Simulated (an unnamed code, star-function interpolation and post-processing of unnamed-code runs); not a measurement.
# Intrinsic density, intrinsic level and minority carriers in zinc-blende BAs at 900 K

Boron arsenide attracts device engineers because it conducts heat exceptionally well, which makes operation at high temperature an obvious question. A junction stops blocking when thermally excited carriers become too many, and its leakage grows with the minority density. For the zinc-blende crystal at 900 K we therefore ask how many carriers cross the gap, where the intrinsic level lies, and how many electrons remain beside 10¹⁷ cm⁻³ net ionised acceptors.

## From band masses to carrier densities

In a parabolic band the number of states below energy E grows as (mE)^(3/2). If the Fermi level μ lies several k_BT inside the gap, Fermi–Dirac occupation reduces to a Boltzmann factor. Summing over the states gives

n = N_c exp[−(E_c − μ)/k_BT]

p = N_v exp[−(μ − E_v)/k_BT]

Each effective density of states is a sum of m^(3/2) over the valleys or bands, in units of m₀^(3/2), times the free-electron value

N₀ = 2(2πm₀k_BT/h²)^(3/2)

In the product np the Fermi level cancels:

np = N_cN_v exp(−E_g/k_BT) = n_i²

Setting n = p gives the intrinsic level relative to mid-gap:

E_i − E_mid = (k_BT/2) ln(N_v/N_c)

With acceptors, neutrality requires p − n = N_A. Together with np = n_i² this is a quadratic equation, whose positive root is

p = N_A/2 + √(N_A²/4 + n_i²)

The conduction valleys are ellipsoids, for which m^(3/2) becomes √(m_l m_t²). The valence bands are warped: their mass depends on direction, and the state count needs the angular mean of m^(3/2). Houston's method expands this function in the first three cubic harmonics, so that three directions fix the mean:

⟨f⟩ ≈ (10 f₁₀₀ + 16 f₁₁₀ + 9 f₁₁₁)/35

Heavy and light holes meet at the band edge and their contributions add. The split-off band starts Δ lower and carries the weight exp(−Δ/k_BT).

## Data

The gap is indirect, from Γ to a point 0.80 of the way to X, so there are six equivalent conduction valleys. The masses come from a local-density calculation and the gap from a hybrid functional; the conduction bands are shifted rigidly to that gap. The starting structure was taken from the Crystallography Open Database.

| quantity | symbol | value | unit | origin |
| --- | --- | --- | --- | --- |
| temperature | T | 900 | K | chosen condition |
| net ionised acceptor density | N_A | 1.00×10¹⁷ | cm⁻³ | chosen condition |
| band gap (the conduction bands are shifted rigidly to this value, in the reference too) | E_g | 1.756 | eV | computed with a hybrid functional (HSE06 gap) [1] |
| longitudinal mass of the conduction valley at the point 0.80 of the way from Γ to X | m(l,c) | 1.11 | m₀ | computed [2] |
| transverse mass (twofold) of the conduction valley at the point 0.80 of the way from Γ to X | m(t,c) | 0.214 | m₀ | computed [2] |
| number of conduction valleys | g_c | 6 | – | computed [2] |
| non-parabolicity α of E(1 + αE) = ħ²k²/2m, from the computed band at two small steps from the extremum, mean over the light directions, conduction valley (context) | α_c | 0.37 | 1/eV | computed [2] |
| heavy-hole mass along [100] | m_hh^100 | 0.237 | m₀ | computed [2] |
| heavy-hole mass along [110] | m_hh^110 | 0.474 | m₀ | computed [2] |
| heavy-hole mass along [111] | m_hh^111 | 0.564 | m₀ | computed [2] |
| light-hole mass along [100] | m_lh^100 | 0.225 | m₀ | computed [2] |
| light-hole mass along [110] | m_lh^110 | 0.153 | m₀ | computed [2] |
| light-hole mass along [111] | m_lh^111 | 0.145 | m₀ | computed [2] |
| split-off mass | m_so | 0.232 | m₀ | computed [2] |
| split-off energy | Δ | 0.218 | eV | computed [2] |
| measured gap of the crystal, as context (indirect gap from Tauc plot of optical absorption) | E_g^exp | 1.82 | eV | measured [3] |

[1] Computed with a hybrid functional (HSE06 gap).

[2] Computed: unnamed code, DFT LDA, spin-orbit coupling, plane waves, PAW.

[3] Measured: "Photoluminescence mapping and time-domain thermo-photoluminescence for rapid imaging and measurement of thermal conductivity of boron arsenide" (2019, arXiv:1910.07149); 300 K; UV-visible absorption, indirect Tauc plot; three thin as-grown single crystals with the same absorption edge; Extrapolated from an indirect Tauc plot at room temperature; samples show defect-related sub-gap absorption tails; phonon and exciton energies not separated; not quite like for like: wide_or_extrapolated_fit.

Constants: k_B = 8.6173×10⁻⁵ eV/K; h = 6.6261×10⁻³⁴ J s; k_B = 1.3806×10⁻²³ J/K; m_0 = 9.1094×10⁻³¹ kg.

## Working the numbers

The thermal energy is

k_BT = 8.6173×10⁻⁵ eV/K × 900 K = 0.07756 eV

**Valence band.** The heavy holes, light holes and split-off band contribute, in that order,

(10 × 0.237^1.5 + 16 × 0.474^1.5 + 9 × 0.564^1.5)/35 = 0.291 m₀^(3/2)

(10 × 0.225^1.5 + 16 × 0.153^1.5 + 9 × 0.145^1.5)/35 = 0.0720 m₀^(3/2)

0.232^1.5 × exp(−0.218/0.07756) = 0.00672 m₀^(3/2)

Their sum is

m_dv^(3/2) = 0.291 + 0.0720 + 0.00672 = 0.370 m₀^(3/2)

**Effective densities of states.** With SI constants, m₀k_BT/h² has the unit m⁻², so its power 3/2 is a density. The factor 10⁻⁶ converts m⁻³ to cm⁻³:

N₀ = 2 × [2π × 9.1094×10⁻³¹ × 1.3806×10⁻²³ × 900/(6.6261×10⁻³⁴)²]^1.5 × 10⁻⁶ = 1.304×10²⁰ cm⁻³

N_c = 6 × √(1.11 × 0.214²) × 1.304×10²⁰ = 1.76×10²⁰ cm⁻³

N_v = 0.370 × 1.304×10²⁰ = 4.82×10¹⁹ cm⁻³

**Intrinsic crystal.**

n_i = √(1.76×10²⁰ × 4.82×10¹⁹) × exp[−1.756/(2 × 0.07756)] = 1.12×10¹⁵ cm⁻³

E_i − E_mid = (0.07756 eV/2) × ln(4.82×10¹⁹/1.76×10²⁰) = −50.2 meV

The intrinsic level lies below mid-gap, towards the band with fewer effective states.

**Doped crystal.**

p = 1.00×10¹⁷/2 + √[(1.00×10¹⁷)²/4 + (1.12×10¹⁵)²] = 1.00×10¹⁷ cm⁻³

n/p = (n_i/p)² = (1.12×10¹⁵/1.00×10¹⁷)² = 1.3×10⁻⁴

About 1.3×10¹³ electrons per cm³ remain. The Fermi level follows from p:

μ − E_v = −0.07756 eV × ln(1.00×10¹⁷/4.82×10¹⁹) = 0.479 eV

This is about six k_BT from the valence edge, so the Boltzmann form is justified.

**Non-parabolic conduction valleys.** If E(1 + αE) = ħ²k²/2m, the number of states below E is proportional to [E(1 + αE)]^(3/2). To first order, the density of states then gains the factor 1 + (5/2)αE. The thermal mean of E in a parabolic band is (3/2)k_BT, hence

N_c′ = N_c(1 + (15/4)α_c k_BT) = 1.76×10²⁰ × (1 + 3.75 × 0.37 × 0.07756) = 1.95×10²⁰ cm⁻³

This corrected value is kept as a separate check and is not carried into n_i.

| step | symbol | value | unit |
| --- | --- | --- | --- |
| thermal energy | k_BT | 0.07756 | eV |
| angular mean of m^{3/2}, heavy holes | ⟨m_hh^3/2⟩ | 0.291 | m₀^{3/2} |
| the same for light holes | ⟨m_lh^3/2⟩ | 0.0720 | m₀^{3/2} |
| share of the split-off band | m_so^3/2e^-Δ/k_BT | 0.00672 | m₀^{3/2} |
| sum over the three bands | m_dv^3/2 | 0.370 | m₀^{3/2} |
| effective density of states for a free-electron mass | N_0 | 1.304×10²⁰ | cm⁻³ |
| effective density of conduction states | N_c | 1.76×10²⁰ | cm⁻³ |
| effective density of valence states | N_v | 4.82×10¹⁹ | cm⁻³ |
| intrinsic density | n_i | 1.12×10¹⁵ | cm⁻³ |
| intrinsic level above mid-gap | E_i - E_mid | −50.2 | meV |
| majority density | p | 1.00×10¹⁷ | cm⁻³ |
| minority over majority | r | 1.3×10⁻⁴ | – |
| Fermi level above the valence edge | μ- E_v | 0.479 | eV |
| N_c with the first-order non-parabolic factor | N_c' | 1.95×10²⁰ | cm⁻³ |

## Comparison with the full bands

The reference sums Fermi–Dirac occupations over the full local-density bands, interpolated from a 16 × 16 × 16 mesh to 99 × 99 × 99 points. It uses the same shifted gap, so it tests the treatment of the band shapes, not the gap or the underlying functional.

| quantity | estimate | reference | unit | estimate less reference |
| --- | --- | --- | --- | --- |
| effective density of conduction states | 1.76×10²⁰ | 1.9×10²⁰ (a) | cm⁻³ | −1.4×10¹⁹ (−7.4 %) |
| effective density of valence states | 4.82×10¹⁹ | 7.1×10¹⁹ (a) | cm⁻³ | −2.28×10¹⁹ (−32 %) |
| effective density of conduction states, non-parabolic | 1.95×10²⁰ | 1.9×10²⁰ (a) | cm⁻³ | +5.0×10¹⁸ (+2.6 %) |
| intrinsic density | 1.12×10¹⁵ | 1.4×10¹⁵ (a) | cm⁻³ | −2.80×10¹⁴ (−20.0 %) |
| minority over majority | 1.3×10⁻⁴ | 2.0×10⁻⁴ (a) | – | −7.00×10⁻⁵ (−35 %) |
| Fermi level above the valence edge | 0.479 | 0.509 (a) | eV | −0.030 |

(a) Full calculation: star-function interpolation and post-processing of unnamed-code runs, DFT LDA, spin-orbit coupling, plane waves, PAW.

For the conduction band, the parabolic estimate is 7.4 % low, and the non-parabolic correction brings agreement to 2.6 %, about the rounding of the reference.

The valence band is the weak point, with N_v 32 % low. The split-off band's own share is too small to explain this, but its coupling to the upper bands matters. That coupling grows as k², so by second-order perturbation theory it shifts the levels by an amount of order k⁴/Δ. Along [100] and [111] the shift acts on the light-hole band alone; in other directions, such as [110], it acts on the heavy-hole band as well. It pushes these bands towards the gap, flattens them and adds states that band-edge masses miss. A typical hole energy, (3/2)k_BT or roughly 0.12 eV, is more than half of Δ. The computed bands show the flattening directly: along [111], about 0.4 eV below the edge, the light-hole band has become roughly three times as heavy as at Γ.

The reference has a weakness in the same place. For a lattice constant of roughly 4.8 Å, the first mesh point from Γ along [111] corresponds to a heavy-hole energy of about 0.14 eV. Many thermal holes therefore lie in the interpolated region, where a smooth function with the symmetry of the cubic crystal cannot reproduce masses that depend on direction right at Γ. At 300 K, where the holes sit closest to Γ, the same interpolated bands give roughly a tenth fewer hole states than the band-edge masses. Near Γ the interpolation thus loses states, which cannot explain why the reference is higher at 900 K; it does limit how exactly the 32 % can be taken.

The other misses follow from these two densities of states. They enter n_i under a square root, making it 20 % low, and n/p contains n_i squared. At fixed p, the low N_v also places μ 0.030 eV too close to the valence edge.

## How far the result can be trusted

The gap matters more than these band-shape errors. Lowering it by 0.1 eV nearly doubles n_i and raises the minority density almost fourfold. The calculation holds the gap at its static value, whereas in a real crystal the gap narrows on heating, which raises n_i.

The measured gap at 300 K is 0.064 eV above the computed one. Taken at face value, this suggests that the hybrid gap is too small, an error that works against the missing thermal narrowing. The measurement is itself an extrapolation from indirect absorption, with phonon and exciton energies not separated, so it does not settle the correction. The calculated n_i is best read as an order of magnitude, and the minority density is less certain still.

The next calculation should obtain the gap at 900 K from electron–phonon coupling and thermal expansion, starting from a more accurate static gap. The thermal part would lower the gap and raise both n_i and the minority density; a larger static gap would act the other way. The majority density would stay fixed by the acceptors.

Wall times in the study that this comes from, which may hold more runs than are used here (unnamed code, LDA, spin-orbit, BAs, 2 atoms, k-mesh 10×10×10, cutoff 420 eV), all on 4 threads of AMD EPYC 9R14 (Zen 4), shared host:

| run | dense mesh | wall time |
| --- | --- | --- |
| SCF | – | 1.4 s |
| SCF, dense-mesh levels and bands, from a saved state | 16×16×16 | 4.6 s |
| SCF and states at listed k-points, from a saved state | – | 3.4 s |
